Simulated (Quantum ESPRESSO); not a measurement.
# Monolayer H-WS2: surface electronic structure, part 10 of 14

Wanted: the bands by layer, the work function or ionisation potential, and valence spectra of monolayer H-WS2.

What experiments report for this system:
- Spin–orbit splitting, valence band splitting at K: 0.42 eV (k-resolved PEEM (microARPES), EDC fits; transferred single layer on hBN flake, annealed in UHV). “Imaging microscopic electronic contrasts at the interface of single-layer WS2 with oxide and boron nitride substrates”, 2019, arxiv:1903.10400.
- Band energy, valence band maximum at K above the local valence band maximum at Gamma: 0.2 eV (k-resolved PEEM (microARPES), EDC fits; transferred single layer; same offset found on SiO2, TiO2 and hBN; one value quoted for all three substrates (hBN, SiO2, TiO2); bands strongly broadened on the oxides). “Imaging microscopic electronic contrasts at the interface of single-layer WS2 with oxide and boron nitride substrates”, 2019, arxiv:1903.10400.
- Band energy, top valence band at Gamma, binding energy below Fermi level: 1.91 eV (nanoARPES, EDC fit; single-layer region of CVD island on bilayer graphene/SiC; 300 K; Additional peak between bilayer WS2 bands, attributed to a single-layer region; energy relative to Fermi level depends on substrate and doping). “Nanoscale patterning of quasiparticle band alignment”, 2019, arxiv:1903.05345.

Quantum ESPRESSO 7.5; DFT, PBEsol, plane waves, ultrasoft GBRV pseudopotentials, scalar-relativistic (the session's first sound run).

So far, gap on the k-mesh (eV): step 2 (the crystal that the slab is cut from) 1.45; step 3 (relaxation) 1.97; step 8 (with spin–orbit coupling: self-consistent run) 1.63; step 11 (before relaxation: self-consistent run) 1.77.

### 13. Before relaxation: bands

The bands are solved at chosen points on the fixed potential, and their plane-wave coefficients give each state's share by layer.

Contents of bands.in:

```
&control
  calculation = 'bands'
  prefix = 'pes'
  outdir = './tmp'
  pseudo_dir = './pp'
  verbosity = 'high'
/
&system
  ibrav = 0
  nat = 3
  ntyp = 2
  ecutwfc = 40.0
  ecutrho = 200.0
  occupations = 'smearing'
  nbnd = 21
  smearing = 'fd'
  degauss = 0.00147
/
&electrons
  conv_thr = 1.8e-08
  mixing_beta = 0.3
  electron_maxstep = 120
  mixing_mode = 'local-TF'
  diago_full_acc = .true.
/
ATOMIC_SPECIES
S 32.0600 s_pbesol_v1.4.uspp.F.UPF
W 183.8400 w_pbesol_v1.2.uspp.F.UPF
CELL_PARAMETERS angstrom
 3.183208560 0.000000000 0.000000000
 -1.591604280 2.756739479 0.000000000
 0.000000000 0.000000000 18.118171628
ATOMIC_POSITIONS crystal
S 0.333333333 0.666666667 0.586050946
W 0.666666667 0.333333333 0.499993886
S 0.333333333 0.666666667 0.413949054
K_POINTS crystal
48
 0.33333333 0.33333333 0.00000000 1
 0.31666667 0.31666667 0.00000000 1
 0.30000000 0.30000000 0.00000000 1
 0.28333333 0.28333333 0.00000000 1
 0.26666667 0.26666667 0.00000000 1
 0.25000000 0.25000000 0.00000000 1
 ! [... 40 more points ...]
 0.36666667 0.26666667 0.00000000 1
 0.35000000 0.30000000 0.00000000 1
```

Launch:

```sh
OMP_NUM_THREADS=1 mpirun -n 4 pw.x -nk 4 -in bands.in > bands.out
```

The program printed:

```text
[banner, memory and clock lines left out]
Program PWSCF v.7.5 starts

          URL

     Atomic positions and unit cell read from directory:
     ./tmp/pes.save/

     Message from routine setup:
     using ibrav=0 with symmetry is DISCOURAGED, use correct ibrav instead

     G-vector sticks info

     bravais-lattice index     =            0
     lattice parameter (alat)  =       6.0154  a.u.
     unit-cell volume          =    1072.9310 (a.u.)^3
     number of atoms/cell      =            3
     number of atomic types    =            2
     number of electrons       =        26.00
     number of Kohn-Sham states=           21
     kinetic-energy cutoff     =      40.0000  Ry
     charge density cutoff     =     200.0000  Ry
     Exchange-correlation= SLA  PW   PSX  PSC
                           (   1   4  10   8   0   0   0)

     celldm(1)=   6.015392  celldm(2)=   0.000000  celldm(3)=   0.000000
     celldm(4)=   0.000000  celldm(5)=   0.000000  celldm(6)=   0.000000

     crystal axes: (cart. coord. in units of alat)
               a(1) = (   1.000000   0.000000   0.000000 )
               a(2) = (  -0.500000   0.866025   0.000000 )
               a(3) = (   0.000000   0.000000   5.691795 )

     reciprocal axes: (cart. coord. in units 2 pi/alat)
               b(1) = (  1.000000  0.577350 -0.000000 )
               b(2) = (  0.000000  1.154701  0.000000 )
               b(3) = (  0.000000 -0.000000  0.175691 )

     PseudoPot. # 1 for S  read from file:
     ./pp/s_pbesol_v1.4.uspp.F.UPF
     Pseudo is Ultrasoft + core correction, Zval =  6.0
     Generated by new atomic code, or converted to UPF format
     Using radial grid of  907 points,  6 beta functions with:
                l(1) =   0
                l(2) =   0
                l(3) =   1
                l(4) =   1
                l(5) =   2
                l(6) =   2
     Q(r) pseudized with  8 coefficients,  rinner =    1.300   1.300   1.300
                                                       1.300   1.300

     PseudoPot. # 2 for W  read from file:
     ./pp/w_pbesol_v1.2.uspp.F.UPF
     Pseudo is Ultrasoft + core correction, Zval = 14.0
     Generated by new atomic code, or converted to UPF format
     Using radial grid of  923 points,  8 beta functions with:
                l(1) =   0
                l(2) =   0
                l(3) =   0
                l(4) =   1
                l(5) =   1
                l(6) =   2
                l(7) =   2
                l(8) =   3
     Q(r) pseudized with  6 coefficients,  rinner =    1.350   1.350   1.350
                                                       1.350   1.350   1.350
                                                       1.350

     atomic species   valence    mass     pseudopotential
     S                 6.00    32.06000     S ( 1.00)
     W                14.00   183.84000     W ( 1.00)

      6 Sym. Ops. (no inversion) found

                                    s                        frac. trans.

      isym =  1     identity

 cryst.   s( 1) = (     1          0          0      )
                  (     0          1          0      )
                  (     0          0          1      )

 cart.    s( 1) = (  1.0000000 -0.0000000  0.0000000 )
                  (  0.0000000  1.0000000  0.0000000 )
                  (  0.0000000  0.0000000  1.0000000 )

      isym =  2     120 deg rotation - cryst. axis [0,0,1]

 cryst.   s( 2) = (     0          1          0      )
                  (    -1         -1          0      )
                  (     0          0          1      )

 cart.    s( 2) = ( -0.5000000 -0.8660254  0.0000000 )
                  (  0.8660254 -0.5000000  0.0000000 )
                  (  0.0000000  0.0000000  1.0000000 )

      isym =  3     120 deg rotation - cryst. axis [0,0,-1]

 cryst.   s( 3) = (    -1         -1          0      )
                  (     1          0          0      )
                  (     0          0          1      )

 cart.    s( 3) = ( -0.5000000  0.8660254  0.0000000 )
                  ( -0.8660254 -0.5000000  0.0000000 )
                  (  0.0000000  0.0000000  1.0000000 )

      isym =  4     inv. 180 deg rotation - cart. axis [1,0,0]

 cryst.   s( 4) = (    -1          0          0      )
                  (     1          1          0      )
                  (     0          0          1      )

 cart.    s( 4) = ( -1.0000000 -0.0000000  0.0000000 )
                  (  0.0000000  1.0000000  0.0000000 )
                  (  0.0000000  0.0000000  1.0000000 )

      isym =  5     inv. 180 deg rotation - cryst. axis [0,1,0]

 cryst.   s( 5) = (     1          1          0      )
                  (     0         -1          0      )
                  (     0          0          1      )

 cart.    s( 5) = (  0.5000000  0.8660254  0.0000000 )
                  (  0.8660254 -0.5000000  0.0000000 )
                  (  0.0000000  0.0000000  1.0000000 )

      isym =  6     inv. 180 deg rotation - cryst. axis [1,1,0]

 cryst.   s( 6) = (     0         -1          0      )
                  (    -1          0          0      )
                  (     0          0          1      )

 cart.    s( 6) = (  0.5000000 -0.8660254  0.0000000 )
                  ( -0.8660254 -0.5000000  0.0000000 )
                  (  0.0000000  0.0000000  1.0000000 )

   Cartesian axes

     site n.     atom                  positions (alat units)
         1        S      tau(   1) = (  -0.0000000   0.5773503   3.3356820  )
         2        W      tau(   2) = (   0.5000000   0.2886751   2.8458629  )
         3        S      tau(   3) = (  -0.0000000   0.5773503   2.3561133  )

   Crystallographic axes

     site n.     atom                  positions (cryst. coord.)
         1        S      tau(   1) = (  0.3333333  0.6666667  0.5860509  )
         2        W      tau(   2) = (  0.6666667  0.3333333  0.4999939  )
         3        S      tau(   3) = (  0.3333333  0.6666667  0.4139491  )

     number of k points=    48  Fermi-Dirac smearing, width (Ry)=  0.0015
                       cart. coord. in units 2pi/alat
        k(    1) = (   0.3333333   0.5773503   0.0000000), wk =   0.0416667
        k(    2) = (   0.3166667   0.5484828   0.0000000), wk =   0.0416667
        k(    3) = (   0.3000000   0.5196152   0.0000000), wk =   0.0416667
        k(    4) = (   0.2833333   0.4907477   0.0000000), wk =   0.0416667
        k(    5) = (   0.2666667   0.4618802   0.0000000), wk =   0.0416667
        k(    6) = (   0.2500000   0.4330127   0.0000000), wk =   0.0416667
        k(    7) = (   0.2333333   0.4041452   0.0000000), wk =   0.0416667
        k(    8) = (   0.2166667   0.3752777   0.0000000), wk =   0.0416667
        k(    9) = (   0.2000000   0.3464102   0.0000000), wk =   0.0416667
        k(   10) = (   0.1833333   0.3175426   0.0000000), wk =   0.0416667
        k(   11) = (   0.1666667   0.2886751   0.0000000), wk =   0.0416667
        k(   12) = (   0.1500000   0.2598076   0.0000000), wk =   0.0416667
        k(   13) = (   0.1333333   0.2309401   0.0000000), wk =   0.0416667
        k(   14) = (   0.1166667   0.2020726   0.0000000), wk =   0.0416667
        k(   15) = (   0.1000000   0.1732051   0.0000000), wk =   0.0416667
        k(   16) = (   0.0833333   0.1443376   0.0000000), wk =   0.0416667
[...]
cryst. coord.
[...]
k(   41) = (   0.4666667   0.0666667   0.0000000), wk =   0.0416667
        k(   42) = (   0.4500000   0.1000000   0.0000000), wk =   0.0416667
        k(   43) = (   0.4333333   0.1333333   0.0000000), wk =   0.0416667
        k(   44) = (   0.4166667   0.1666667   0.0000000), wk =   0.0416667
        k(   45) = (   0.4000000   0.2000000   0.0000000), wk =   0.0416667
        k(   46) = (   0.3833333   0.2333333   0.0000000), wk =   0.0416667
        k(   47) = (   0.3666667   0.2666667   0.0000000), wk =   0.0416667
        k(   48) = (   0.3500000   0.3000000   0.0000000), wk =   0.0416667

     Dense  grid:    51293 G-vectors     FFT dimensions: (  27,  27, 160)

     Smooth grid:    36545 G-vectors     FFT dimensions: (  25,  25, 144)

     Dynamical RAM for                 wfc:       1.47 MB

     Dynamical RAM for     wfc (w. buffer):       1.47 MB

     Dynamical RAM for           str. fact:       1.57 MB

     Dynamical RAM for           local pot:       0.00 MB

     Dynamical RAM for          nlocal pot:       4.34 MB

     Dynamical RAM for                qrad:       5.45 MB

     Dynamical RAM for          rho,v,vnew:       5.02 MB

     Dynamical RAM for           G-vectors:       3.21 MB

     Dynamical RAM for          h,s,v(r/c):       0.08 MB

     Dynamical RAM for          <psi|beta>:       0.02 MB

     Dynamical RAM for                 psi:       2.94 MB

     Dynamical RAM for                hpsi:       2.94 MB

     Dynamical RAM for                spsi:       2.94 MB

     Dynamical RAM for      wfcinit/wfcrot:       2.95 MB

     Dynamical RAM for           addusdens:      74.94 MB

     The potential is recalculated from file :
     ./tmp/pes.save/charge-density

     negative rho (up, down):  6.793E-02 0.000E+00
     Starting wfcs are   21 randomized atomic wfcs

     Band Structure Calculation
     Davidson diagonalization with overlap

     Computing kpt #:     1  of    12 on this pool

     Computing kpt #:     2  of    12 on this pool

     Computing kpt #:     3  of    12 on this pool

     Computing kpt #:     4  of    12 on this pool

     Computing kpt #:     5  of    12 on this pool

     Computing kpt #:     6  of    12 on this pool

     Computing kpt #:     7  of    12 on this pool

     Computing kpt #:     8  of    12 on this pool

     Computing kpt #:     9  of    12 on this pool

     Computing kpt #:    10  of    12 on this pool

     Computing kpt #:    11  of    12 on this pool

     Computing kpt #:    12  of    12 on this pool

     ethr =  6.92E-11,  avg # of iterations = 54.4

     End of band structure calculation

          k = 0.3333 0.5774 0.0000 (  4614 PWs)   bands (ev):

   -74.1132 -38.4701 -38.4357 -38.3046 -12.4596 -12.3284  -5.9529  -5.5354
    -4.6709  -4.0362  -3.3854  -2.4675  -0.1568   1.6262   3.2182   3.9315
     5.4125   6.4906   6.8728   9.1319  10.1935

          k = 0.3167 0.5485 0.0000 (  4632 PWs)   bands (ev):

   -74.1133 -38.4760 -38.4282 -38.3051 -12.4719 -12.3338  -5.9332  -5.5912
    -4.6043  -4.0217  -3.4054  -2.4432  -0.1990   1.6830   3.2301   3.8876
     5.3821   6.4326   6.9842   9.1029  10.0611

          k = 0.3000 0.5196 0.0000 (  4640 PWs)   bands (ev):

   -74.1135 -38.4852 -38.4134 -38.3061 -12.5114 -12.3507  -5.8724  -5.7033
    -4.4594  -3.9787  -3.4603  -2.3729  -0.3128   1.8344   3.2575   3.7543
     5.3041   6.3992   7.1833   9.0005   9.7256

          k = 0.2833 0.4907 0.0000 (  4632 PWs)   bands (ev):

   -74.1139 -38.4918 -38.3965 -38.3076 -12.5809 -12.3793  -5.8072  -5.7692
    -4.3282  -3.8837  -3.5346  -2.2687  -0.4642   2.0295   3.2862   3.5519
     5.2001   6.4451   7.4063   8.8252   9.3189

          k = 0.2667 0.4619 0.0000 (  4622 PWs)   bands (ev):

   -74.1145 -38.4942 -38.3790 -38.3098 -12.6809 -12.4188  -5.8741  -5.6246
    -4.2721  -3.7112  -3.6121  -2.1448  -0.6205   2.2065   3.3007   3.3233
     5.0902   6.5554   7.6418   8.5950   8.9195

          k = 0.2500 0.4330 0.0000 (  4604 PWs)   bands (ev):

   -74.1153 -38.4921 -38.3615 -38.3127 -12.8099 -12.4683  -5.8945  -5.4408
    -4.2867  -3.6799  -3.4859  -2.0125  -0.7599   2.3008   3.1237   3.2877
     4.9886   6.7129   7.8408   8.3260   8.5938

          k = 0.2333 0.4041 0.0000 (  4602 PWs)   bands (ev):

   -74.1162 -38.4851 -38.3445 -38.3163 -12.9642 -12.5259  -5.8677  -5.2214
    -4.3508  -3.7287  -3.2417  -1.8804  -0.8717   2.2682   2.9981   3.2400
     4.8991   6.9061   7.8104   8.0298   8.4564

          k = 0.2167 0.3753 0.0000 (  4598 PWs)   bands (ev):

   -74.1174 -38.4734 -38.3281 -38.3207 -13.1386 -12.5899  -5.7982  -4.9717
    -4.4519  -3.7516  -2.9981  -1.7551  -0.9535   2.1472   2.9239   3.1594
     4.8141   7.1080   7.5627   7.7189   8.2910

          k = 0.2000 0.3464 0.0000 (  4576 PWs)   bands (ev):

[...]
4.7188   7.1020   7.4059   7.4869   8.0136

          k = 0.1833 0.3175 0.0000 (  4566 PWs)   bands (ev):

[...]
4.5990   6.8185   7.1004   7.6740   7.7320

          k = 0.1667 0.2887 0.0000 (  4580 PWs)   bands (ev):

[...]
4.4465   6.5165   6.8088   7.4364   7.8847

          k = 0.1500 0.2598 0.0000 (  4592 PWs)   bands (ev):

[...]
4.2617   6.2309   6.5351   7.1696   8.0062

          k = 0.1333 0.2309 0.0000 (  4580 PWs)   bands (ev):

[...]
4.0506   5.9684   6.2826   6.9179   7.9488

          k = 0.1167 0.2021 0.0000 (  4576 PWs)   bands (ev):

[...]
3.8228   5.7315   6.0541   6.6786   7.6499

          k = 0.1000 0.1732 0.0000 (  4574 PWs)   bands (ev):

[...]
3.5900   5.5210   5.8520   6.4425   7.2427

          k = 0.0833 0.1443 0.0000 (  4554 PWs)   bands (ev):

[...]
3.3648   5.3364   5.6780   6.1909   6.8547

[...]
k = 0.4667 0.3464 0.0000 (  4594 PWs)   bands (ev):

[...]
4.3944   5.0193   7.7825   7.9179   8.9864

          k = 0.4500 0.3753 0.0000 (  4616 PWs)   bands (ev):

[...]
4.2363   5.1629   8.1248   8.1539   9.0013

          k = 0.4333 0.4041 0.0000 (  4616 PWs)   bands (ev):

[...]
4.4124   5.3413   8.3608   8.5933   9.0174

          k = 0.4167 0.4330 0.0000 (  4610 PWs)   bands (ev):

[...]
4.6450   5.5416   8.4163   9.0223   9.0308

          k = 0.4000 0.4619 0.0000 (  4610 PWs)   bands (ev):

   -74.1140 -38.5155 -38.3696 -38.3079 -12.5866 -12.3918  -6.1014  -5.7093
    -4.4402  -3.5517  -3.3303  -2.2795  -0.5009   2.1910   3.5214   3.5506
     4.8833   5.7548   8.1088   9.0456   9.2466

          k = 0.3833 0.4907 0.0000 (  4626 PWs)   bands (ev):

   -74.1137 -38.5030 -38.3903 -38.3067 -12.5393 -12.3675  -5.9242  -5.8049
    -4.4402  -3.6634  -3.5019  -2.3346  -0.3961   2.0008   3.3812   3.6816
     5.1004   5.9739   7.7151   9.0620   9.5535

          k = 0.3667 0.5196 0.0000 (  4638 PWs)   bands (ev):

   -74.1134 -38.4896 -38.4105 -38.3058 -12.4987 -12.3472  -5.8829  -5.7465
    -4.4954  -3.9027  -3.4481  -2.3953  -0.2867   1.8191   3.2860   3.8027
     5.2714   6.1912   7.3356   9.0858   9.8475

          k = 0.3500 0.5485 0.0000 (  4634 PWs)   bands (ev):

   -74.1132 -38.4768 -38.4277 -38.3051 -12.4703 -12.3334  -5.9346  -5.5979
    -4.6071  -4.0126  -3.4036  -2.4463  -0.1951   1.6804   3.2336   3.8946
     5.3777   6.3892   7.0197   9.1151  10.0866

     XML data file, pseudopotentials, collected wavefunctions

                                        0.00s GPU  (     640 calls)
```

The job ended after 12 s (4 MPI ranks of Intel Xeon 6975P-C (Granite Rapids), shared host; 47 s of CPU time).

A(k,E), total over k along the path and E. Zero: valence-band maximum.

Ten even steps from '0' (0.07 eV⁻¹) to '9' (4.19 eV⁻¹), each cell a mean:
```
001222100013432000001235412200
100000220000000001232222452001
232100013100000022113333224432
334553101344544422321133332233
000224566799999865345543332000
012233334311111244431100001210
220001110000000000000000000022
000000000000000000000000000000
000000000000000000000000000000
210000000122222100000000000012
122100013211111231000000122211
000123332110000112322234310000
000123322234554333345433300000
122211111234543323443333453211
210013225553235454200000022122
221221133345554321232111012322
345533332220001322101222333443
344333312100000022321111122233
310134320000000002345332221123
211321210000000001101233322112
455332122100000122221000012554
000000000122222200002221122100
```
Columns: k along the path (Å⁻¹) from 0 to 3.11; rows upwards: E (eV) from -6.42 to 5.13.

Peaks of A(k,E) at the labelled points: for each region the eleven nearest the zero at most, each over 6 % of that point's highest, and the highest may be left out; weight and spread sum the levels within three half widths or 0.3 eV, so near peaks share levels. Peaks of the spectral function, the first 40 of 83 rows:

```csv
point,weight on,E (eV),A (1/eV),weight near the peak,rms spread of levels (eV)
K,total,-5.81,2.421,2,0.209
K,total,-5.39,2.466,2,0.209
K,total,-4.53,2.368,1,0
K,total,-3.89,2.401,1,0
K,total,-3.25,2.336,1,0
K,total,-2.33,2.229,1,0
K,total,-0.01,2.169,1,0
K,total,1.77,2.181,1,0
K,total,3.37,2.253,1,0
K,total,4.07,2.261,1,0
K,top,-5.81,0.581,0.523,0.208
K,top,-5.39,0.698,0.523,0.208
K,top,-4.53,0.627,0.263,0
K,top,-3.89,0.649,0.265,0
K,top,-3.25,0.862,0.38,0
K,top,-2.33,0.66,0.296,0
K,top,-0.01,0.241,0.109,0
K,top,1.77,0.089,0.036,0
K,top,3.37,0.582,0.267,0
K,top,4.07,0.297,0.125,0
K,middle,-5.81,0.303,0.215,0.205
K,middle,-5.39,0.237,0.215,0.205
K,middle,-4.53,0.433,0.182,0
K,middle,-3.89,0.667,0.298,0
K,middle,-3.25,0.127,0.035,0
K,middle,-2.33,0.29,0.128,0
K,middle,-0.01,1.311,0.611,0
K,middle,1.77,1.213,0.561,0
K,middle,3.37,0.586,0.243,0
K,middle,4.07,1.236,0.564,0
Γ,total,-6.37,2.142,1,0
Γ,total,-2.91,4.385,2,0
Γ,total,-2.05,2.784,3,0.194
Γ,total,-1.65,4.583,3,0.194
Γ,total,-0.01,2.206,1,0
Γ,total,2.93,5.954,4,0.102
Γ,total,3.05,5.958,4,0.102
Γ,total,4.91,2.602,2,0.219
Γ,top,-6.37,0.486,0.227,0
Γ,top,-2.91,0.538,0.237,0
```

Levels are drawn here with a half width of 0.15 eV, so heights of A(k,E) don't compare between steps with other widths.

(Continued in part 11 of 14.)

[Logs are printed without paths, hosts, clocks, repeated set-up lines and the standing remarks that a program may print on its own settings, such as how far it seeks lower states.]

[Hosts, paths, dates, database ids (printed as entryN), source tags and the programs' standing remarks are cut or masked in the printed files.]

[Maps of the electrostatic potential energy from the unnamed code leave out the sawtooth potential of an applied field or a dipole correction, so their vacuum need not be flat; work functions include it.]
